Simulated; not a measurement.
# EuMgAg: which magnetic order is lowest, part 3 of 3

Does EuMgAg prefer parallel or opposed moments?

Plane-wave spin-polarised DFT; first run at PBEsol with U = 6 eV on Eu f; each input names its own settings.

So far, largest site moment (μB): step 2 (order 1, typed as ferro ++++) 6.96; step 3 (start 2: antiferro +−−+) 6.95; step 4 (run 3 (antiferro ++−−)) 6.95.

In doubt: couplings from runs with rigid moments are approximate, which bears on exchange couplings and what follows from them.

## (6) Order 5, typed as antiferro q=(1/2,0,0) +−−++−+−

Level of this step: PBEsol with U = 6 eV on Eu f; plane-wave spin-polarised DFT, collinear, default PAW files, self-consistent single point.

This order needs a doubled cell of 24 atoms.

Input file input.yaml:

```yaml
crystal:
  lattice:
    - [15.31194158, 0.0, 0.0]
    - [0.0, 4.64988515, 0.0]
    - [0.0, 0.0, 8.80720432]
  atoms:
    - { symbol: Eu, position: [0.266864955, 0.25, 0.82271865], spin: 7.0 }
    - { symbol: Eu, position: [0.766864955, 0.25, 0.82271865], spin: -7.0 }
    - { symbol: Eu, position: [0.233135045, 0.75, 0.17728135], spin: -7.0 }
    - { symbol: Eu, position: [0.733135045, 0.75, 0.17728135], spin: 7.0 }
    - { symbol: Eu, position: [0.483135045, 0.75, 0.32271865], spin: 7.0 }
    - { symbol: Eu, position: [0.983135045, 0.75, 0.32271865], spin: -7.0 }
    - { symbol: Eu, position: [0.016864955, 0.25, 0.67728135], spin: 7.0 }
    - { symbol: Eu, position: [0.516864955, 0.25, 0.67728135], spin: -7.0 }
    - { symbol: Mg, position: [0.31829339, 0.25, 0.44022192] }
    - { symbol: Mg, position: [0.81829339, 0.25, 0.44022192] }
    - { symbol: Mg, position: [0.18170661, 0.75, 0.55977808] }
    - { symbol: Mg, position: [0.68170661, 0.75, 0.55977808] }
    - { symbol: Mg, position: [0.43170661, 0.75, 0.94022192] }
    - { symbol: Mg, position: [0.93170661, 0.75, 0.94022192] }
    - { symbol: Mg, position: [0.06829339, 0.25, 0.05977808] }
    - { symbol: Mg, position: [0.56829339, 0.25, 0.05977808] }
    - { symbol: Ag, position: [0.38560343, 0.25, 0.1242998] }
    - { symbol: Ag, position: [0.88560343, 0.25, 0.1242998] }
    - { symbol: Ag, position: [0.11439657, 0.75, 0.8757002] }
    - { symbol: Ag, position: [0.61439657, 0.75, 0.8757002] }
    - { symbol: Ag, position: [0.36439657, 0.75, 0.6242998] }
    - { symbol: Ag, position: [0.86439657, 0.75, 0.6242998] }
    - { symbol: Ag, position: [0.13560343, 0.25, 0.3757002] }
    - { symbol: Ag, position: [0.63560343, 0.25, 0.3757002] }
magnetization:
  spin_polarized: true
kpoints:
  mp_grid: { grid: [3, 8, 4] }
hamiltonian:
  xc: pbesol
  hubbard:
    sites: [{ species: Eu, l: f, u_eff: 6.0 }]
    projectors: ortho-atomic
scf:
  occupations: { method: fermi_dirac, width: 0.15 }
checkpoint:
  write: ground.run
  compress: false
  write_wavefunctions: false
  write_every: 100000
```

On the command line:

```bash
$ dft run input.yaml --threads 4 --pin off --max-ram 16384MiB --backend cpu --events-out ev --progress --plain --runs-dir out
```

Numbers of over 12 decimals in the logs are rounded to 6 here.

What it wrote:

```text
band count auto-derived: 260 (N_el = 368.0; filled up to band 184; 255 by the electrons, moments and atoms)
Engine: dft, aarch64-unknown-linux-gnu
Pseudopotentials: kind: paw
Pseudopotential: Eu, paw, valence charge 17, recommended cutoff 420 eV (normal), Eu.paw
Pseudopotential: Mg, paw, valence charge 10, recommended cutoff 420 eV (normal), Mg.paw
Pseudopotential: Ag, paw, valence charge 19, recommended cutoff 420 eV (normal), Ag.paw
Functional definition: PBEsol
  exchange = pbesol_x
  correlation = pbesol_c
[...]
SCF iter   6: F=—  HF=-144794.214825 eV  |F-HF|=—  |Δ(HF+E_count)|=   7.95e-2  Δρ=1.39e-3 (↑1.25e-3 ↓1.39e-3)  dr2=2.30e-2  dr2_m=3.41e-3  M=-0.001 μB ∫|m|=57.715 μB  β_m=0.88  ethr=6.14e-5  ⟨swp⟩=5.3  Hψ=32175  notcnv=0  defer=10
SCF iter   7: F=—  HF=-144794.268493 eV  |F-HF|=—  |Δ(HF+E_count)|=   5.37e-2  Δρ=1.03e-3 (↑5.58e-4 ↓1.03e-3)  dr2=8.79e-3  dr2_m=1.58e-3  M=0.001 μB ∫|m|=57.660 μB  β_m=0.94  ethr=6.26e-6  ⟨swp⟩=2.8  Hψ=28060  notcnv=0  defer=3
SCF iter   8: F=—  HF=-144794.274800 eV  |F-HF|=—  |Δ(HF+E_count)|=   6.31e-3  Δρ=2.01e-4 (↑1.67e-4 ↓2.01e-4)  dr2=7.94e-4  dr2_m=6.11e-5  M=0.002 μB ∫|m|=57.664 μB  β_m=0.81  ethr=2.39e-6  ⟨swp⟩=2.9  Hψ=27684  notcnv=0
```

Run time: 12 min. Hardware: 4 threads of Arm Neoverse V1, shared host; peak memory 9.1 GiB.

Residual by cycle:

cycle, log10 residual and a bar from the least value:
```
        1        2.3 ##############################
        2        1.3 #########################
        3        0.7 #####################
        4        0.1 ##################
        5       -0.6 ##############
        6       -1.6 ########
        7       -2.1 ######
        8       -3.1
```

The run was cut off at its time limit.

After 8 cycles the residual stands at 7.9e-4.

## (7) Ranking

Lowest of the starts tried; no proof of the ground state. Ranking, by row:

| typed order | final state | order kept | energy over the lowest (meV an atom) | energy (meV a magnetic atom) | largest moment (μB) | net moment (μB a cell) | atoms |
| --- | --- | --- | --- | --- | --- | --- | --- |
| ferro ++++ | ferromagnetic | yes | 0 | 0 | 6.962 | 29.21 | 12 |
| antiferro ++-- | antiferromagnetic | yes | 0.813 | 2.438 | 6.954 | 0 | 12 |
| antiferro +--+ | antiferromagnetic | yes | 2.228 | 6.683 | 6.946 | 0 | 12 |

## (8) Check by the couplings

Couplings from a run on the lowest state (rigid moments), the nearest shells, then any above a tenth of the largest J:

| pair | distance (Å) | mean J (meV) | range within the shell (meV) |
| --- | --- | --- | --- |
| Eu–Eu | 3.93 | 1.60 | 0 |
| Eu–Eu | 4.04 | 0.541 | 0 |
| Eu–Eu | 4.65 | -0.289 | 0 |
| Eu–Eu | 5.98 | 0.0631 | 0 |
| Eu–Eu | 6.16 | 0.0788 | 0 |
| Eu–Eu | 6.61 | 0.0516 | 0 |
| Eu–Eu | 7.66 | 0.0554 | 0.014 |
| Eu–Eu | 8.13 | -0.0323 | 0 |

With E = −Σ J e·e over ordered pairs, summed pair by pair out to 11.67 Å, the orders cost (meV a magnetic atom):

| typed order | self-consistent | from the couplings |
| --- | --- | --- |
| ferro ++++ | 0.0 | 0.0 |
| antiferro ++-- | 2.4 | 2.7 |
| antiferro +--+ | 6.7 | 8.0 |

## (9) Summary of results

```yaml
lowest_state_found: ferromagnetic (typed ferro ++++)
largest_site_moment_in_that_state: 6.96 μB
net_moment_a_cell_in_that_state: 29.2 μB
next_state: antiferromagnetic, 2.44 meV a magnetic atom higher
```

**Reading.** Of the runs that finished, the ferromagnetic state from the start «ferro ++++» lies lowest, with moments up to 6.96 μB, 2.4 meV a magnetic atom below the next, an antiferromagnetic state. The moments on Eu change by no more than 1 % between the orders, so they keep their size. The couplings rank the orders as the self-consistent runs do; the largest miss is 1.34 meV, on an order at 6.68 meV. Not in the ranking, since the run did not finish: «antiferro q=(1/2,0,0) +−+−+−−+» and «antiferro q=(1/2,0,0) +−−++−+−». These are free energies at a smearing of 0.15 eV; extrapolated to zero width the step to the next state is 3.31 meV a magnetic atom.

Caveats: Only free energies at a smearing of 0.15 eV are compared; with states at the Fermi level the differences shift at zero width. Only 3 distinct end states were reached, which is no proof of the ground state: further patterns and wavevectors are not in the ranking. The cell is a computed entry of a database, at its computed volume; whether it is the phase that this substance takes at low temperature was not checked, so the results belong to this structure alone. The 4f shell is half filled, so it carries no orbital moment to first order.

[Logs and program files are shortened in this print: banners, set-up blocks, solver, clock and traceback lines can be left out without a mark of their own.]

[Logs are printed without paths, hosts, clocks, repeated set-up lines and the standing remarks that a program may print on its own settings, such as how far it seeks lower states.]

[Hosts, paths, dates, database ids (printed as entryN), source tags and the programs' standing remarks are cut or masked in the printed files.]

[Where a cell is said to come from a database of computed structures, the database is the Materials Project.]
